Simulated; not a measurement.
**FeAgO2: parallel and opposed starts**

Does FeAgO2 prefer parallel or opposed moments?

Calculated with an electronic-structure code; PBEsol with U = 4.5 eV on Fe d; plane-wave spin-polarised DFT, collinear, default PAW files, self-consistent single point.

The database entry behind the starting cell has ideal inner coordinates that were not refined, so it need not match the best structure at ambient conditions.

In doubt: warnings of the run leave room for a lower electronic state, so energies may not be the lowest and differences between runs may mislead.

**1. Starting point**

The structure is hexagonal, space group P6_3/mmc (No. 194). The conventional cell has a = 3.039 Å, b = 3.039 Å, c = 12.395 Å, α = 90.00°, β = 90.00°, γ = 120.00°. Nearest to Fe lie 6 O at 2.04 Å. Nearest to Ag lie 2 O at 2.07 Å. O has 3 Fe at 2.04 Å and 1 Ag at 2.07 Å nearest. Farther neighbours and most contacts between anions are not listed.

**2. Order 1, typed as ferro ++**

A self-consistent run from these starting moments shows which magnetic state they lead to.

All moments start parallel, the simplest order.

input.yaml

```yaml
crystal:
  lattice:
    - [3.039, 0.0, 0.0]
    - [-1.5195, 2.6318512021, 0.0]
    - [0.0, 0.0, 12.395]
  atoms:
    - { symbol: Fe, position: [0.0, 0.0, 0.0], spin: 4.0 }
    - { symbol: Fe, position: [0.0, 0.0, 0.5], spin: 4.0 }
    - { symbol: Ag, position: [0.3333333333, 0.6666666667, 0.25] }
    - { symbol: Ag, position: [0.6666666667, 0.3333333333, 0.75] }
    - { symbol: O, position: [0.3333333333, 0.6666666667, 0.0833] }
    - { symbol: O, position: [0.6666666667, 0.3333333333, 0.5833] }
    - { symbol: O, position: [0.3333333333, 0.6666666667, 0.4167] }
    - { symbol: O, position: [0.6666666667, 0.3333333333, 0.9167] }
magnetization:
  spin_polarized: true
kpoints:
  mp_grid: { grid: [10, 10, 4] }
hamiltonian:
  xc: pbesol
  hubbard:
    sites: [{ species: Fe, l: d, u_eff: 4.5 }]
    projectors: ortho-atomic
scf:
  occupations: { method: fermi_dirac, width: 0.1 }
checkpoint:
  write: ground.run
  compress: false
  write_wavefunctions: false
  write_every: 100000
output:
  write_density: true
  write_potential: true
  elf: true
  volumetric_format: npy
```

The run is started by

```sh
> dft run input.yaml --threads 4 --pin off --max-ram 8192MiB --backend cpu --events-out ev --progress --plain --runs-dir out
```

Numbers of over 12 decimals in the logs are rounded to 6 here.

What it wrote:

```text
Engine: dft, aarch64-unknown-linux-gnu
Pseudopotentials: kind: paw
Pseudopotential: Fe, paw, valence charge 16, recommended cutoff 420 eV (normal), Fe.paw
Pseudopotential: Ag, paw, valence charge 19, recommended cutoff 420 eV (normal), Ag.paw
Pseudopotential: O, paw, valence charge 6, recommended cutoff 420 eV (normal), O.paw
Functional definition: PBEsol
  exchange = pbesol_x
  correlation = pbesol_c
Crystal: 8 atoms, lattice volume = 99.138 Å³
Basis set: ecut = 420 eV, 1913 PW (Γ)
Bands: 62, of which v1, the nominal top of the filled ones, is band 47 counted from 1 (46 counted from 0)
Symmetry: 24 space group operations
Space group: P63/mmc (ITA 194), of the structure as read, at distance tolerance 4.6e-5 Å
Magnetic group: BNS 194.263 (UNI 1493), of the structure as read, at distance tolerance 4.6e-5 Å
k-points: 42 of 400
Non-local potential: Fe, projectors of the file, l = 0: 3, l = 1: 2, l = 2: 3, l = 3: 1
Non-local potential: Ag, projectors of the file, l = 0: 3, l = 1: 2, l = 2: 2, l = 3: 1
Non-local potential: O, projectors of the file, l = 0: 2, l = 1: 2, l = 2: 1
PAW form: soft (Blöchl's): semilocal exchange-correlation on the pseudo side does not see the compensation charge
PAW frozen core: Fe, regenerated for the run's functional, and the local potential with it (the file was generated under x = pbe(κ = 0.804, μ = 0.219515), c = pbe(β = 0.066725))
PAW frozen core: Ag, regenerated for the run's functional, and the local potential with it (the file was generated under x = pbe(κ = 0.804, μ = 0.219515), c = pbe(β = 0.066725))
PAW frozen core: O, regenerated for the run's functional, and the local potential with it (the file was generated under x = pbe(κ = 0.804, μ = 0.219515), c = pbe(β = 0.066725))
PAW one-centre angular grid: Fe, 590 points (default); XC on 64 Gauss nodes
PAW one-centre angular grid: Ag, 590 points (default); XC on 64 Gauss nodes
PAW one-centre angular grid: O, 110 points (default); XC on 64 Gauss nodes
Initial density: superposition of atomic densities (chi_scale 0.1, normalization cell, long waves kept (reshape's long-wave potential 0.59 eV rms))
Starting moments: Σ|m| = 8 μB on 2 of 8 sites
Initial wavefunctions: pseudopotential atomic-orbital guess
Functional: x = pbesol(κ = 0.804, μ = 0.123457), c = pbesol(β = 0.046)
SCF iter   1: F=—  HF=-26177.740026 eV  |F-HF|=—  |Δ(HF+E_count)|=         —  Δρ=5.45e-2 (↑4.58e-2 ↓5.45e-2)  dr2=5.46e0  dr2_m=1.30e0  M=9.656 μB ∫|m|=9.656 μB  β_m=1.00  ethr=3.10e-3  ⟨swp⟩=5.3  Hψ=17117  notcnv=0  defer=57
preconditioner: auto → Kerker (q_TF=auto, 2.704 Å⁻¹)  [metal: Δε(μ)=0.003 eV  Ē_g=12.163 eV  σ=0.100 eV  W_gap=0.01  n_scr=40 (ndim 8)  ℏωp=29.4 eV  f_vac=0.000  D(μ)=2.48/eV (n_scr^D=8)]
spin=Collinear: Kerker preconditioning applied to the charge; magnetization (m = ρ↑ − ρ↓) channel mixes plain (no charge-response kernel on spin).
SCF iter   2: F=—  HF=-26177.430149 eV  |F-HF|=—  |Δ(HF+E_count)|=   3.10e-1  Δρ=2.51e-2 (↑1.85e-2 ↓2.51e-2)  dr2=3.09e0  dr2_m=9.30e-2  M=9.984 μB ∫|m|=9.984 μB  β_m=1.00  ethr=3.10e-3  ⟨swp⟩=2.0  Hψ=6777  notcnv=0  defer=305
preconditioner: auto → Resta (q_TF=auto, 2.704 Å⁻¹)  ε∞=6.7  [insulator: Δε(μ)=0.343 eV  Ē_g=12.287 eV  σ=0.100 eV  W_gap=0.61  n_scr=40 (ndim 8)  ℏωp=29.4 eV  f_vac=0.001  D(μ)=0.15/eV (n_scr^D=2)  ε∞_Penn≈6.7]
spin=Collinear: Resta preconditioning applied to the charge; magnetization (m = ρ↑ − ρ↓) channel mixes plain (no charge-response kernel on spin).
SCF iter   3: F=—  HF=-26177.596571 eV  |F-HF|=—  |Δ(HF+E_count)|=   1.66e-1  Δρ=1.13e-2 (↑1.13e-2 ↓1.13e-2)  dr2=1.25e0  dr2_m=3.24e-3  M=9.995 μB ∫|m|=9.995 μB  β_m=0.30  ethr=3.10e-3  ⟨swp⟩=2.0  Hψ=5746  notcnv=0  defer=305
SCF iter   4: F=—  HF=-26177.770445 eV  |F-HF|=—  |Δ(HF+E_count)|=   1.74e-1  Δρ=7.99e-3 (↑6.63e-3 ↓7.99e-3)  dr2=2.19e-1  dr2_m=1.21e-2  M=9.993 μB ∫|m|=9.993 μB  β_m=0.30  ethr=1.33e-3  ⟨swp⟩=2.3  Hψ=6903  notcnv=0  defer=328
SCF iter   5: F=—  HF=-26177.883157 eV  |F-HF|=—  |Δ(HF+E_count)|=   1.13e-1  Δρ=5.14e-3 (↑5.14e-3 ↓3.81e-3)  dr2=1.56e-2  dr2_m=1.10e-2  M=9.995 μB ∫|m|=9.995 μB  β_m=0.30  ethr=2.33e-4  ⟨swp⟩=2.1  Hψ=9481  notcnv=0  defer=336
SCF iter   6: F=—  HF=-26177.975680 eV  |F-HF|=—  |Δ(HF+E_count)|=   9.25e-2  Δρ=4.40e-3 (↑3.51e-3 ↓4.40e-3)  dr2=1.32e-2  dr2_m=9.54e-3  M=9.995 μB ∫|m|=9.995 μB  β_m=0.30  ethr=1.66e-5  ⟨swp⟩=2.0  Hψ=6628  notcnv=0  defer=332
SCF iter   7: F=—  HF=-26178.023162 eV  |F-HF|=—  |Δ(HF+E_count)|=   4.75e-2  Δρ=2.57e-3 (↑2.57e-3 ↓2.23e-3)  dr2=8.59e-4  dr2_m=4.89e-3  M=9.996 μB ∫|m|=9.996 μB  β_m=0.30  ethr=1.40e-5  ⟨swp⟩=2.2  Hψ=8819  notcnv=0  defer=332
SCF iter   8: F=—  HF=-26178.048439 eV  |F-HF|=—  |Δ(HF+E_count)|=   2.53e-2  Δρ=1.97e-3 (↑1.97e-3 ↓1.96e-3)  dr2=2.74e-4  dr2_m=3.35e-3  M=9.997 μB ∫|m|=9.997 μB  β_m=0.30  ethr=9.14e-7  ⟨swp⟩=2.0  Hψ=8732  notcnv=0  defer=332
Mixer restart at iter 8: flushing history
spin-set hold released at iteration 8 (site moments contracting): the magnetisation degrees of freedom join the quasi-Newton model from the next iteration; the mixer history was flushed
SCF iter   9: F=—  HF=-26178.061776 eV  |F-HF|=—  |Δ(HF+E_count)|=   1.33e-2  Δρ=1.63e-3 (↑1.53e-3 ↓1.63e-3)  dr2=2.12e-4  dr2_m=2.17e-3  M=9.997 μB ∫|m|=9.997 μB  β_m=0.65  ethr=2.92e-7  ⟨swp⟩=2.0  Hψ=8851  notcnv=0  defer=332
SCF iter  10: F=—  HF=-26178.077028 eV  |F-HF|=—  |Δ(HF+E_count)|=   1.53e-2  Δρ=3.50e-4 (↑3.50e-4 ↓3.25e-4)  dr2=5.45e-5  dr2_m=7.50e-5  M=9.998 μB ∫|m|=9.998 μB  β_m=0.82  ethr=2.25e-7  ⟨swp⟩=2.5  Hψ=10402  notcnv=0  defer=332
SCF iter  11: F=—  HF=-26178.077172 eV  |F-HF|=—  |Δ(HF+E_count)|=   1.44e-4  Δρ=3.58e-4 (↑1.14e-4 ↓3.58e-4)  dr2=1.83e-4  dr2_m=1.69e-5  M=9.998 μB ∫|m|=9.998 μB  β_m=0.72  ethr=5.80e-8  ⟨swp⟩=2.0  Hψ=8677  notcnv=0  defer=332
SCF iter  12: F=—  HF=-26178.077143 eV  |F-HF|=—  |Δ(HF+E_count)|=   2.94e-5  Δρ=8.27e-5 (↑5.08e-5 ↓8.27e-5)  dr2=1.10e-5  dr2_m=5.19e-7  M=9.998 μB ∫|m|=9.998 μB  β_m=0.63  ethr=5.80e-8  ⟨swp⟩=2.0  Hψ=8705  notcnv=0  defer=332
SCF iter  13: F=—  HF=-26178.077141 eV  |F-HF|=—  |Δ(HF+E_count)|=   1.73e-6  Δρ=1.51e-5 (↑1.42e-5 ↓1.51e-5)  dr2=8.33e-7  dr2_m=1.22e-8  M=9.998 μB ∫|m|=9.998 μB  β_m=0.64  ethr=1.17e-8  ⟨swp⟩=2.1  Hψ=8389  notcnv=0  defer=332
SCF iter  14: F=—  HF=-26178.077141 eV  |F-HF|=—  |Δ(HF+E_count)|=   7.31e-9  Δρ=1.32e-5 (↑7.40e-6 ↓1.32e-5)  dr2=3.23e-7  dr2_m=2.48e-8  M=9.998 μB ∫|m|=9.998 μB  β_m=0.82  ethr=8.86e-10  ⟨swp⟩=2.5  Hψ=7727  notcnv=0  defer=332
iter 15 met the thresholds in force, and the SCF goes on: an eigenvalue changes by 0.56 meV, over its tolerance of 0.50 meV (output.eigenvalues, Limitations)
SCF iter  15: F=-26178.077141 eV  HF=-26178.077141 eV  |F-HF|=2.36e-8  |Δ(HF+E_count)|=   7.98e-8  Δρ=5.24e-6 (↑3.53e-6 ↓5.24e-6)  dr2=6.92e-8  dr2_m=2.03e-9  M=9.998 μB ∫|m|=9.998 μB  β_m=0.86  ethr=1.06e-10  ⟨swp⟩=8.2  Hψ=17074  notcnv=0
SCF iter  16: F=-26178.077141 eV  HF=-26178.077141 eV  |F-HF|=1.28e-9  |Δ(HF+E_count)|=   3.08e-9  Δρ=1.36e-6 (↑8.19e-7 ↓1.36e-6)  dr2=4.09e-9  dr2_m=3.58e-10  M=9.998 μB ∫|m|=9.998 μB  ethr=7.36e-11  ⟨swp⟩=1.0  Hψ=12858  notcnv=0
SCF 1 converged in 16 iterations: F = -26178.077141 eV  dr2 = 4.09e-9
  greatest PAW one-centre occupation: 1.002 electrons in one spin orbital (limit 2), on the Fe atom at site 0 (counted from 0), in its partial waves of l = 1
WARN: an SCF from antiferromagnetic starting moments (-4.20, 4.20, 0.00, 0.00, 0.00, 0.00, 0.00, 0.00 Bohr magnetons, atom by atom) was not made, by what the run has read of turns of its moments that order reads lower: the deck asks for what bars it, or types moments that do (magnetization.spin_polarized, in the input reference, names some of the keys), or the run goes by scf.lower_state_search: light, the default, which as a rule tries one only behind a close that has lost an order of both signs, or on which an open d or half-filled 4f shell of a PAW file has lost a moment that was set nearer to Hund's than to what is left; [rest of the remark cut]
SCF converged after 16 iterations
an eigenvalue changed by more than its tolerance at an iteration that met the thresholds in force, so the SCF went on 1 time: the last check found none over its tolerance
Magnetization: 9.9981 μB (51.9991 up, 42.0009 down)
Absolute magnetization: 9.9984 μB (∫|ρ↑−ρ↓|, with the PAW one-centre terms)
Spin contamination: 0.0093 ħ² per cell (⟨S²⟩ above its minimum at these occupations)
Per-site moments (μB) at R_I (Å): [(3.934795, 0.839777), (3.934795, 0.839777), (0.040645, 0.852327), (0.040645, 0.852327), (0.288390, 0.839777), (0.288390, 0.839777), (0.288390, 0.839777), (0.288390, 0.839777)]
Free energy (F): -26178.077141 eV
Harris-Foulkes:  -26178.077141 eV  (|F-HF|=1.28e-9)
Internal energy: -26178.075641 eV  (E = F + TS)
E sigma→0 (E₀):  -26178.076391 eV
Entropy (-TS):   -0.001500 eV (-0.188 meV/atom)
Fermi energy:    12.145173 eV
--- Per-component energies (eV) ---
  E_band       = -1310.884190
  E_kinetic    = 2417.240590
  E_local      = -11557.832375  (includes V_loc(G=0)·N_el)
  E_nonlocal   = 815.272390
  E_hartree    = 4860.971773
  E_xc         = -882.345688
  E_vxc        = -1131.451318  (∫ρ·V_xc dr)
  E_hubbard    = 3.052672  (on-site DFT+U / exact-exchange correction)
  E_vhub       = -20.375905  (the Hubbard potential's part of the band-sum identity)
  E_paw        = -10948.616174  (= ΣΔE_a)
  E_vpaw       = -1555.691746  (= ΣTr[D̂ρ^β])
  E_aug_tail   = 0.011360  (compensation charges beyond the density's cutoff)
  E_ewald      = -10886.975222
  E_core_change = 1.145033  (= ΣΔE_core)
  E_smearing   = -0.001500  (= −TS)
  E_closure    = -0.000000  (closes the sum)
  Σ components = -26178.077141   (vs F -26178.077141, Δ=0.00e0)
--- Band table (eV; the first three rows and the last of 84) ---
  k-point 0 ↑: bands = [... 43 lower, 8.5464, 9.4313, 9.4313, 10.2191, 10.2191, 11.0327, 11.0327, 11.4404, ... 11 higher]
  k-point 1 ↑: bands = [... 43 lower, 8.4619, 9.5551, 9.5551, 10.0899, 10.0899, 11.1214, 11.1214, 11.3977, ... 11 higher]
  k-point 2 ↑: bands = [... 43 lower, 8.3077, 9.8209, 9.8209, 9.8209, 9.8209, 11.2788, 11.2788, 11.2788, ... 11 higher]
  k-point 41 ↓: bands = [... 43 lower, 13.2655, 13.4871, 13.4871, 13.5830, 13.5830, 13.9575, 13.9575, 14.0859, ... 11 higher]
Occupation matrices written to <dir>
```

Elapsed: 16 s, on 4 threads of Arm Neoverse V1, shared host; peak memory 0.74 GiB.

Site moment by atom:

```csv
atom,site moment (μB)
Fe1,3.93
Fe2,3.93
Ag3,0.04
Ag4,0.04
O5,0.29
O6,0.29
O7,0.29
O8,0.29
```

The run ends ferromagnetic, with moments up to 3.93 μB.

Spin density in the ac plane at fractional y = 0.333, with atoms of Ag and O within 0.2 Å of it.

Ten even steps from '_' (0.00 e/Å³) to '@' (0.43 e/Å³), each cell a mean:
```
..::----::..______........______
________________--##@@@@%%==..__
________________::--======::..__
________________________________
________________________________
____________________....________
________________________________
________________________________
__________________........______
______________..--**##%%##==..__
__........______::==**##++::____
::--====--::..__________________
....::::....____________________
________________________________
________________________________
________________________________
________________________________
________________________________
________________________________
________________________________
________________________________
________________________________
________________________________
::::------::..________________..
```
Columns run along a (3.0 Å), rows up along c (12.4 Å). Atoms in or near the plane, at fractional coordinates: Ag at (0.67, 0.75), O at (0.67, 0.58), O at (0.67, 0.92).

Valence density in the ac plane at fractional y = 0.333, with atoms of Ag and O within 0.2 Å of it. It is the smooth field of the valence electrons, not physical close to the nuclei.

Values in e/Å³, 24 rows by 16 columns, each cell a mean:
```
 0  0  0  0  0  0  0  1  1  1  2  2  1  1  1  0
 0  0  0  0  0  0  1  1  2  5  6  6  5  3  1  1
 0  0  0  0  0  0  0  1  2  3  4  5  4  2  1  0
 0  0  0  0  0  0  0  0  0  1  1  1  1  1  0  0
 0  0  0  0  0  0  0  1  2  3  4  4  4  2  1  0
 1  0  0  0  0  0  1  3  7 12 17 17 14  9  4  1
 0  0  0  0  0  0  1  2  5  9 12 13 10  6  3  1
 0  0  0  0  0  0  0  0  1  1  2  2  1  1  1  0
 0  0  0  0  0  0  0  0  1  1  2  2  1  1  0  0
 0  0  0  0  0  0  0  1  2  5  6  6  5  3  1  1
 0  0  0  0  0  0  0  1  2  3  4  5  4  2  1  1
 0  0  1  1  0  0  0  0  0  1  1  1  1  0  0  0
 0  0  1  1  1  0  0  0  0  0  0  0  0  0  0  0
 0  0  1  1  1  0  0  0  0  0  0  0  0  0  0  0
 0  0  0  0  0  0  0  0  0  0  0  0  0  0  0  0
 0  0  0  0  0  0  0  0  0  0  0  0  0  0  0  0
 0  0  0  0  0  0  0  0  0  0  0  0  0  0  0  0
 1  1  1  1  1  1  0  0  0  0  0  0  0  0  0  0
 0  1  1  1  1  1  0  0  0  0  0  0  0  0  0  0
 0  0  0  0  0  0  0  0  0  0  0  0  0  0  0  0
 0  0  0  0  0  0  0  0  0  0  0  0  0  0  0  0
 0  0  1  1  0  0  0  0  0  0  0  0  0  0  0  0
 0  0  1  1  1  0  0  0  0  0  0  0  0  0  0  0
 0  0  1  1  1  0  0  0  0  0  0  0  0  0  0  0
```
Columns run along a (3.0 Å), rows up along c (12.4 Å). Atoms in or near the plane, at fractional coordinates: Ag at (0.67, 0.75), O at (0.67, 0.58), O at (0.67, 0.92).

ELF in the ac plane at fractional y = 0.333, with atoms of Ag and O within 0.2 Å of it. It is the smooth field of the valence electrons, not physical close to the nuclei.

Values, 24 rows by 16 columns, each cell a mean:
```
0.14 0.11 0.11 0.11 0.10 0.11 0.21 0.42 0.61 0.69 0.71 0.71 0.70 0.65 0.49 0.28
0.39 0.17 0.09 0.08 0.12 0.30 0.59 0.78 0.81 0.71 0.50 0.46 0.65 0.80 0.81 0.67
0.39 0.16 0.06 0.05 0.11 0.30 0.56 0.72 0.79 0.76 0.67 0.65 0.74 0.79 0.76 0.62
0.13 0.08 0.05 0.04 0.06 0.11 0.18 0.26 0.33 0.39 0.42 0.43 0.40 0.35 0.29 0.21
0.17 0.13 0.10 0.09 0.12 0.16 0.21 0.27 0.34 0.39 0.42 0.43 0.40 0.36 0.30 0.23
0.28 0.19 0.14 0.13 0.17 0.25 0.36 0.48 0.58 0.69 0.78 0.80 0.72 0.61 0.51 0.40
0.25 0.18 0.13 0.12 0.16 0.22 0.32 0.44 0.54 0.63 0.69 0.71 0.65 0.57 0.47 0.36
0.13 0.10 0.07 0.07 0.09 0.12 0.14 0.18 0.22 0.25 0.27 0.27 0.26 0.23 0.19 0.15
0.21 0.09 0.04 0.04 0.07 0.17 0.31 0.46 0.57 0.63 0.66 0.66 0.64 0.59 0.50 0.36
0.45 0.19 0.07 0.06 0.13 0.36 0.64 0.79 0.81 0.70 0.51 0.47 0.65 0.79 0.81 0.70
0.28 0.13 0.09 0.08 0.11 0.21 0.46 0.70 0.79 0.76 0.65 0.63 0.73 0.79 0.75 0.54
0.11 0.12 0.14 0.14 0.12 0.10 0.12 0.24 0.39 0.50 0.55 0.56 0.52 0.43 0.28 0.15
0.14 0.17 0.19 0.19 0.18 0.15 0.13 0.11 0.09 0.08 0.08 0.08 0.08 0.08 0.09 0.12
0.39 0.47 0.51 0.52 0.49 0.43 0.33 0.20 0.10 0.05 0.03 0.03 0.04 0.07 0.15 0.27
0.39 0.50 0.56 0.56 0.52 0.43 0.30 0.17 0.08 0.04 0.02 0.02 0.03 0.05 0.12 0.24
0.13 0.17 0.19 0.19 0.18 0.15 0.11 0.08 0.05 0.04 0.03 0.03 0.03 0.05 0.07 0.10
0.17 0.19 0.21 0.21 0.20 0.18 0.16 0.13 0.11 0.09 0.08 0.08 0.09 0.10 0.13 0.15
0.28 0.33 0.36 0.36 0.34 0.30 0.25 0.20 0.16 0.13 0.12 0.12 0.13 0.15 0.18 0.23
0.25 0.29 0.32 0.33 0.31 0.27 0.22 0.18 0.15 0.12 0.11 0.11 0.12 0.14 0.17 0.21
0.13 0.14 0.15 0.15 0.14 0.13 0.12 0.10 0.08 0.07 0.06 0.06 0.06 0.07 0.09 0.11
0.21 0.28 0.32 0.33 0.30 0.24 0.16 0.10 0.05 0.03 0.02 0.02 0.03 0.04 0.07 0.13
0.45 0.57 0.62 0.63 0.59 0.49 0.36 0.21 0.10 0.04 0.02 0.02 0.03 0.06 0.14 0.29
0.28 0.33 0.36 0.37 0.35 0.31 0.25 0.17 0.09 0.05 0.04 0.04 0.05 0.07 0.12 0.21
0.11 0.14 0.16 0.16 0.14 0.11 0.10 0.10 0.13 0.17 0.20 0.20 0.18 0.14 0.11 0.09
```
Columns run along a (3.0 Å), rows up along c (12.4 Å). Atoms in or near the plane, at fractional coordinates: Ag at (0.67, 0.75), O at (0.67, 0.58), O at (0.67, 0.92).

[end of part 1 of 2]

[Logs and program files are shortened in this print: banners, set-up blocks, solver, clock and traceback lines can be left out without a mark of their own.]

[Logs are printed without paths, hosts, clocks, repeated set-up lines and the standing remarks that a program may print on its own settings, such as how far it seeks lower states.]

[Hosts, paths, dates, database ids (printed as entryN), source tags and the programs' standing remarks are cut or masked in the printed files.]

[Where a cell is said to come from a database of computed structures, the database is the Materials Project.]
